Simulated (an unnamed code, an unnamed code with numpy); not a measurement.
# CaC2: band edges, effective masses and transport, part 3 of 3

How do electrons and holes move in CaC2? Find the band edges, their curvature and the transport coefficients against doping.

unnamed code; DFT PBEsol, scalar-relativistic, plane waves, PAW.

So far, gap on the ground-state mesh (eV): step 2 (a first look on a coarse mesh) 2.35; step 3 (relaxation) 2.19; step 5 (band mesh and path) 2.19.

## 9. Boltzmann transport at constant relaxation time

Boltzmann transport with one relaxation time: doping only moves the chemical potential, and τ drops out of the Seebeck and Hall coefficients.

This step: DFT PBEsol, scalar-relativistic, plane waves, PAW (unnamed code with numpy post-processing).

This step gave:

```
hole density-of-states mass at 300 K     : 2.22 m_e, all valleys
electron density-of-states mass at 300 K : 0.672 m_e, all valleys; rough where light
gap used                                 : 2.152 eV
```

Rigid bands, constant relaxation time; rows that the mesh does not resolve are left out. Transport, by row, the first 40 of 48 rows:

| T (K) | doping (cm^-3, + holes) | mu - E_VBM (eV) | S x (uV/K) | S y (uV/K) | S z (uV/K) | sigma/tau x (1/(Ω m s)) | sigma/tau y (1/(Ω m s)) | sigma/tau z (1/(Ω m s)) | kappa_e/tau x (W/(m K s)) | kappa_e/tau y (W/(m K s)) | kappa_e/tau z (W/(m K s)) | S² sigma/tau x (W/(m K² s)) | S² sigma/tau y (W/(m K² s)) | S² sigma/tau z (W/(m K² s)) | R_H, B along z (cm³/C) | Lorenz number (1e-8 V²/K²) | conductivity mass (m_e) | minority/majority carriers | mean S with tau ~ 1/DOS (uV/K) |
| --- | --- | --- | --- | --- | --- | --- | --- | --- | --- | --- | --- | --- | --- | --- | --- | --- | --- | --- | --- |
| 300 | -1.00e21 | 2.536 | -54.4 | -45.7 | -48.2 | 1.91e19 | 3.38e19 | 6.27e19 | 1.40e14 | 2.49e14 | 4.65e14 | 5.65e10 | 7.07e10 | 1.46e11 | -0.00352 | 2.46 | 0.731 | 2.10e-44 | -9.6 |
| 300 | -3.00e20 | 2.37 | -55.8 | -50.7 | -55 | 5.22e18 | 1.14e19 | 1.97e19 | 4.06e13 | 8.47e13 | 1.47e14 | 1.63e10 | 2.93e10 | 5.95e10 | -0.0191 | 2.5 | 0.699 | 4.20e-41 | -18.2 |
| 300 | -1.00e20 | 2.259 | -91.2 | -89.9 | -95.4 | 1.87e18 | 4.23e18 | 6.77e18 | 1.25e13 | 2.76e13 | 4.51e13 | 1.56e10 | 3.42e10 | 6.17e10 | -0.0611 | 2.21 | 0.656 | 9.50e-39 | -59.5 |
| 300 | -3.00e19 | 2.19 | -163.4 | -163.9 | -169.7 | 5.95e17 | 1.34e18 | 2.06e18 | 3.58e12 | 7.95e12 | 1.26e13 | 1.59e10 | 3.60e10 | 5.92e10 | -0.207 | 2.02 | 0.635 | 4.40e-37 | -124.4 |
| 300 | -1.00e19 | 2.15 | -246.2 | -247.8 | -253.8 | 2.03e17 | 4.56e17 | 6.87e17 | 1.16e12 | 2.58e12 | 4.04e12 | 1.23e10 | 2.80e10 | 4.42e10 | -0.622 | 1.93 | 0.628 | 6.40e-36 | -203.1 |
| 300 | -3.00e18 | 2.114 | -345.4 | -347.3 | -353.5 | 6.17e16 | 1.38e17 | 2.06e17 | 3.45e11 | 7.65e11 | 1.19e12 | 7.36e9 | 1.66e10 | 2.58e10 | -2.07 | 1.89 | 0.625 | 8.40e-35 | -300.4 |
| 300 | -1.00e18 | 2.085 | -438.7 | -440.7 | -447 | 2.06e16 | 4.61e16 | 6.88e16 | 1.15e11 | 2.54e11 | 3.94e11 | 3.97e9 | 8.94e9 | 1.37e10 | -6.22 | 1.88 | 0.624 | 7.90e-34 | -393.1 |
| 300 | -1.00e17 | 2.025 | -636.5 | -638.5 | -644.9 | 2.07e15 | 4.61e15 | 6.88e15 | 1.15e10 | 2.53e10 | 3.93e10 | 8.38e8 | 1.88e9 | 2.86e9 | -62.2 | 1.87 | 0.624 | 8.10e-32 | -590.6 |
| 300 | 1.00e17 | 0.1738 | 799 | 803.9 | 791.5 | 1.46e15 | 4.96e15 | 9.42e14 | 8.11e9 | 2.85e10 | 4.75e9 | 9.32e8 | 3.20e9 | 5.90e8 | 61.5 | 1.87 | 1.15 | 8.10e-32 | 750.9 |
| 300 | 1.00e18 | 0.1142 | 600.7 | 605.6 | 593.1 | 1.46e16 | 4.96e16 | 9.42e15 | 8.11e10 | 2.85e11 | 4.75e10 | 5.27e9 | 1.82e10 | 3.31e9 | 6.15 | 1.88 | 1.15 | 8.10e-34 | 552.6 |
| 300 | 3.00e18 | 0.0856 | 506.2 | 511.1 | 498.6 | 4.38e16 | 1.49e17 | 2.82e16 | 2.44e11 | 8.57e11 | 1.43e11 | 1.12e10 | 3.88e10 | 7.02e9 | 2.05 | 1.88 | 1.15 | 8.90e-35 | 458.2 |
| 300 | 1.00e19 | 0.0537 | 403.1 | 408 | 395.5 | 1.46e17 | 4.96e17 | 9.40e16 | 8.14e11 | 2.87e12 | 4.76e11 | 2.37e10 | 8.25e10 | 1.47e10 | 0.615 | 1.88 | 1.15 | 7.80e-36 | 355.5 |
| 300 | 3.00e19 | 0.0233 | 310.2 | 315.2 | 302.5 | 4.37e17 | 1.49e18 | 2.80e17 | 2.46e12 | 8.67e12 | 1.43e12 | 4.20e10 | 1.48e11 | 2.57e10 | 0.205 | 1.9 | 1.15 | 8.00e-37 | 263.6 |
| 300 | 1.00e20 | -0.0147 | 212.7 | 217.6 | 204.3 | 1.44e18 | 4.96e18 | 9.18e17 | 8.41e12 | 2.97e13 | 4.84e12 | 6.54e10 | 2.35e11 | 3.83e10 | 0.0613 | 1.95 | 1.15 | 5.50e-38 | 168.8 |
| 300 | 3.00e20 | -0.0615 | 134 | 138.7 | 123.7 | 4.24e18 | 1.49e19 | 2.61e18 | 2.63e13 | 9.41e13 | 1.46e13 | 7.62e10 | 2.86e11 | 4.00e10 | 0.0204 | 2.07 | 1.17 | 3.00e-39 | 94.5 |
| 300 | 1.00e21 | -0.146 | 72.1 | 75.8 | 53.7 | 1.32e19 | 4.84e19 | 7.15e18 | 9.02e13 | 3.33e14 | 4.33e13 | 6.86e10 | 2.77e11 | 2.06e10 | 0.00606 | 2.26 | 1.23 | 3.40e-41 | 35.1 |
| 600 | -1.00e21 | 2.52 | -97.7 | -84.5 | -90 | 1.89e19 | 3.33e19 | 6.21e19 | 2.71e14 | 4.83e14 | 9.11e14 | 1.80e11 | 2.37e11 | 5.03e11 | -0.00306 | 2.43 | 0.74 | 1.80e-22 | -20.3 |
| 600 | -3.00e20 | 2.35 | -126.4 | -111.1 | -119.1 | 5.36e18 | 1.12e19 | 1.95e19 | 9.10e13 | 1.72e14 | 3.07e14 | 8.56e10 | 1.38e11 | 2.76e11 | -0.0173 | 2.64 | 0.705 | 1.60e-20 | -44.1 |
| 600 | -1.00e20 | 2.235 | -174 | -165.1 | -174.1 | 1.84e18 | 4.03e18 | 6.66e18 | 2.80e13 | 5.49e13 | 9.50e13 | 5.56e10 | 1.10e11 | 2.02e11 | -0.0582 | 2.37 | 0.675 | 4.40e-19 | -109.7 |
| 600 | -3.00e19 | 2.147 | -258.7 | -252.6 | -261.9 | 5.66e17 | 1.26e18 | 2.02e18 | 7.94e12 | 1.58e13 | 2.69e13 | 3.79e10 | 8.01e10 | 1.38e11 | -0.2 | 2.2 | 0.661 | 8.00e-18 | -197.6 |
| 600 | -1.00e19 | 2.082 | -347.6 | -342.4 | -351.7 | 1.91e17 | 4.23e17 | 6.75e17 | 2.59e12 | 5.19e12 | 8.81e12 | 2.30e10 | 4.96e10 | 8.35e10 | -0.603 | 2.15 | 0.656 | 8.40e-17 | -286.7 |
| 600 | -3.00e18 | 2.017 | -449.3 | -444.4 | -453.7 | 5.74e16 | 1.28e17 | 2.03e17 | 7.73e11 | 1.55e12 | 2.62e12 | 1.16e10 | 2.52e10 | 4.17e10 | -2.01 | 2.13 | 0.654 | 9.90e-16 | -388.4 |
| 600 | -1.00e18 | 1.959 | -543.3 | -538.5 | -547.9 | 1.92e16 | 4.26e16 | 6.76e16 | 2.57e11 | 5.15e11 | 8.72e11 | 5.66e9 | 1.23e10 | 2.03e10 | -6.05 | 2.12 | 0.654 | 9.00e-15 | -482.4 |
| 600 | -1.00e17 | 1.84 | -741.5 | -736.7 | -746.1 | 1.92e15 | 4.26e15 | 6.76e15 | 2.57e10 | 5.14e10 | 8.71e10 | 1.05e9 | 2.31e9 | 3.76e9 | -60.5 | 2.12 | 0.654 | 9.10e-13 | -680.6 |
| 600 | 1.00e17 | 0.4065 | 895.4 | 901.9 | 874.3 | 1.36e15 | 4.82e15 | 7.83e14 | 1.52e10 | 5.56e10 | 7.26e9 | 1.09e9 | 3.92e9 | 5.98e8 | 61.2 | 1.87 | 1.21 | 9.10e-13 | 837.2 |
| 600 | 1.00e18 | 0.2874 | 697 | 703.5 | 675.9 | 1.36e16 | 4.82e16 | 7.82e15 | 1.52e11 | 5.56e11 | 7.26e10 | 6.59e9 | 2.39e10 | 3.57e9 | 6.11 | 1.87 | 1.21 | 9.10e-15 | 638.8 |
| 600 | 3.00e18 | 0.2304 | 602.4 | 608.9 | 581.3 | 4.07e16 | 1.45e17 | 2.35e16 | 4.56e11 | 1.67e12 | 2.18e11 | 1.48e10 | 5.37e10 | 7.93e9 | 2.04 | 1.87 | 1.21 | 1.00e-15 | 544.2 |
| 600 | 1.00e19 | 0.1677 | 498.9 | 505.4 | 477.7 | 1.36e17 | 4.82e17 | 7.81e16 | 1.52e12 | 5.57e12 | 7.26e11 | 3.37e10 | 1.23e11 | 1.78e10 | 0.611 | 1.87 | 1.21 | 9.00e-17 | 440.8 |
| 600 | 3.00e19 | 0.1097 | 405 | 411.4 | 383.6 | 4.06e17 | 1.45e18 | 2.33e17 | 4.56e12 | 1.67e13 | 2.18e12 | 6.66e10 | 2.45e11 | 3.43e10 | 0.204 | 1.88 | 1.22 | 9.80e-18 | 346.9 |
| 600 | 1.00e20 | 0.043 | 303.8 | 310.1 | 281.8 | 1.34e18 | 4.81e18 | 7.63e17 | 1.53e13 | 5.61e13 | 7.28e12 | 1.24e11 | 4.62e11 | 6.06e10 | 0.0611 | 1.9 | 1.22 | 8.10e-19 | 246.1 |
| 600 | 3.00e20 | -0.0257 | 216.1 | 222.1 | 192.6 | 3.96e18 | 1.43e19 | 2.18e18 | 4.62e13 | 1.70e14 | 2.19e13 | 1.85e11 | 7.06e11 | 8.07e10 | 0.0203 | 1.94 | 1.24 | 7.10e-20 | 158.8 |
| 600 | 1.00e21 | -0.1247 | 133.4 | 138.3 | 107.1 | 1.24e19 | 4.60e19 | 6.06e18 | 1.53e14 | 5.68e14 | 7.40e13 | 2.21e11 | 8.80e11 | 6.96e10 | 0.00606 | 2.06 | 1.31 | 3.10e-21 | 76 |
| 900 | -1.00e21 | 2.496 | -131 | -116.4 | -123.7 | 1.87e19 | 3.25e19 | 6.13e19 | 3.78e14 | 6.67e14 | 1.27e15 | 3.21e11 | 4.41e11 | 9.38e11 | -0.00255 | 2.29 | 0.751 | 5.60e-15 | -41.8 |
| 900 | -3.00e20 | 2.316 | -186.3 | -166.1 | -176.4 | 5.47e18 | 1.08e19 | 1.91e19 | 1.33e14 | 2.42e14 | 4.44e14 | 1.90e11 | 2.97e11 | 5.96e11 | -0.0147 | 2.57 | 0.717 | 1.90e-13 | -79.4 |
| 900 | -1.00e20 | 2.19 | -250.2 | -232.1 | -243.7 | 1.83e18 | 3.80e18 | 6.51e18 | 4.54e13 | 8.30e13 | 1.50e14 | 1.15e11 | 2.05e11 | 3.87e11 | -0.0511 | 2.54 | 0.696 | 2.90e-12 | -152.5 |
| 900 | -3.00e19 | 2.079 | -340.5 | -324.1 | -336.2 | 5.55e17 | 1.17e18 | 1.97e18 | 1.35e13 | 2.48e13 | 4.44e13 | 6.44e10 | 1.23e11 | 2.23e11 | -0.178 | 2.49 | 0.686 | 4.10e-11 | -247.2 |
| 900 | -1.00e19 | 1.988 | -431 | -415.2 | -427.4 | 1.86e17 | 3.93e17 | 6.58e17 | 4.50e12 | 8.24e12 | 1.47e13 | 3.45e10 | 6.78e10 | 1.20e11 | -0.541 | 2.47 | 0.683 | 3.90e-10 | -339 |
| 900 | -3.00e18 | 1.893 | -533.3 | -517.7 | -530 | 5.58e16 | 1.18e17 | 1.98e17 | 1.35e12 | 2.47e12 | 4.41e12 | 1.59e10 | 3.17e10 | 5.55e10 | -1.81 | 2.46 | 0.682 | 4.50e-9 | -441.7 |
| 900 | -1.00e18 | 1.807 | -627.6 | -612 | -624.3 | 1.86e16 | 3.95e16 | 6.59e16 | 4.49e11 | 8.23e11 | 1.47e12 | 7.33e9 | 1.48e10 | 2.57e10 | -5.44 | 2.45 | 0.682 | 4.10e-8 | -536.1 |
| 900 | -1.00e17 | 1.629 | -825.8 | -810.3 | -822.5 | 1.86e15 | 3.95e15 | 6.59e15 | 4.49e10 | 8.24e10 | 1.47e11 | 1.27e9 | 2.59e9 | 4.46e9 | -54.4 | 2.46 | 0.682 | 4.10e-6 | -734.4 |

Mean of the diagonal. Seebeck coefficient against p-type doping:

| p-type doping (cm^-3) | 300 K (μV/K) | 600 K (μV/K) | 900 K (μV/K) |
| --- | --- | --- | --- |
| 1.0e17 | 798 | 890 | 952 |
| 1.0e18 | 600 | 692 | 753 |
| 3.0e18 | 505 | 598 | 659 |
| 1.0e19 | 402 | 494 | 555 |
| 3.0e19 | 309 | 400 | 461 |
| 1.0e20 | 212 | 299 | 359 |
| 3.0e20 | 132 | 210 | 268 |
| 1.0e21 | 67.2 | 126 | 179 |

The density of states has structure finer than the step of the table below, so its rows give means over 0.2 eV, whole bins alone (the curve runs from -1.5 to 3.64 eV). Peaks (eV: height): -0.72: 5.88.

Density of states against energy, zero at the valence-band maximum; means over each step:

| energy (eV) | density of states (states/eV/cell) |
| --- | --- |
| -1.4 | 3.22 |
| -1.2 | 2.49 |
| -1.0 | 2.86 |
| -0.8 | 3.78 |
| -0.6 | 3.84 |
| -0.4 | 1.98 |
| -0.2 | 0.714 |
| 0.0 | 0.120 |
| 0.2 | 0 |
| 0.4 | 0 |
| 0.6 | 0 |
| 0.8 | 0 |
| 1.0 | 0 |
| 1.2 | 0 |
| 1.4 | 0 |
| 1.6 | 0 |
| 1.8 | 0 |
| 2.0 | 0 |
| 2.2 | 0.0367 |
| 2.4 | 0.140 |
| 2.6 | 0.438 |
| 2.8 | 0.565 |
| 3.0 | 0.592 |
| 3.2 | 0.623 |
| 3.4 | 0.677 |

Settings: bands on 12×12×12 points, 1647 star functions (5 a point), sums on 63×72×77; no shift of the gap.

The thermal density-of-states mass of electrons, 0.67 mₑ, agrees with 0.67 mₑ from the curvature and the valley count.

## 10. Outcome

| Item | Value |
| --- | --- |
| gap | 2.152 eV, indirect |
| valence-band maximum | k = (0.27, -0.27, 0.27) |
| conduction-band minimum | k = (0, 0, 0) |
| electron masses (mₑ) | 0.385, 0.574, 1.35 |
| hole masses (mₑ) | 0.484, 1.95, 3.02 |
| hole valleys | 2 |
| Seebeck coefficient at 300 K, n-type 1e19 cm⁻³ (x, y, z) | -246, -248, -254 µV/K |
| Seebeck coefficient at 300 K, p-type 1e19 cm⁻³ (x, y, z) | 403, 408, 396 µV/K |

In words: CaC2 has an indirect gap of 2.15 eV at this level, from k = (0.27, -0.27, 0.27) to k = (0, 0, 0), with conductivity masses of 0.59 mₑ (from the curvature) for electrons and 1.0 mₑ for holes. The conduction valley is strongly anisotropic: its heaviest mass is 3.5 times its lightest. At 1e20 cm⁻³ and 300 K the power factor over τ is larger for holes, by a factor of 3.0; equal relaxation times are assumed, which favours heavy bands. Between 1e17 and 1e18 cm⁻³ the Seebeck coefficient of holes falls by 198 µV/K, the (k/e) ln 10 = 198 µV/K a decade of a non-degenerate gas. Semilocal functionals usually give gaps that are too small, and light masses that are too light along with them. Principal masses come from a fit over all directions and scatter against single directions by up to about 15 % where the bands are not parabolic.

Wall times in the study that this comes from, which may hold more runs than are used here (unnamed code, PBEsol, CaC2, 3 atoms, cutoff 420 eV), all on 1 × NVIDIA GB200 (shared by up to 2 runs) with 16 threads of Arm Neoverse V2, shared host:

| run | k-mesh | dense mesh | runs | wall time |
| --- | --- | --- | --- | --- |
| SCF | 6×6×6 | – | 1 | 1.1 s |
| cell relaxation | 10×10×10 | – | 2 | 2.7 to 6.2 s each |
| SCF, dense-mesh levels and bands, from a saved state | 10×10×10 | 12×12×12 | 1 | 2.6 s |
| SCF and states at listed k-points, from a saved state | 10×10×10 | – | 3 | 1.9 to 2.3 s each |

Each time is that of one step. Some steps read the files of earlier runs, which need not all be listed here.

[Launcher and loader lines and one remark on files are left out of these logs.]

[Logs are printed without paths, hosts, clocks, repeated set-up lines and the standing remarks that a program may print on its own settings, such as how far it seeks lower states.]

[Hosts, paths, dates, database ids (printed as entryN), source tags and the programs' standing remarks are cut or masked in the printed files.]
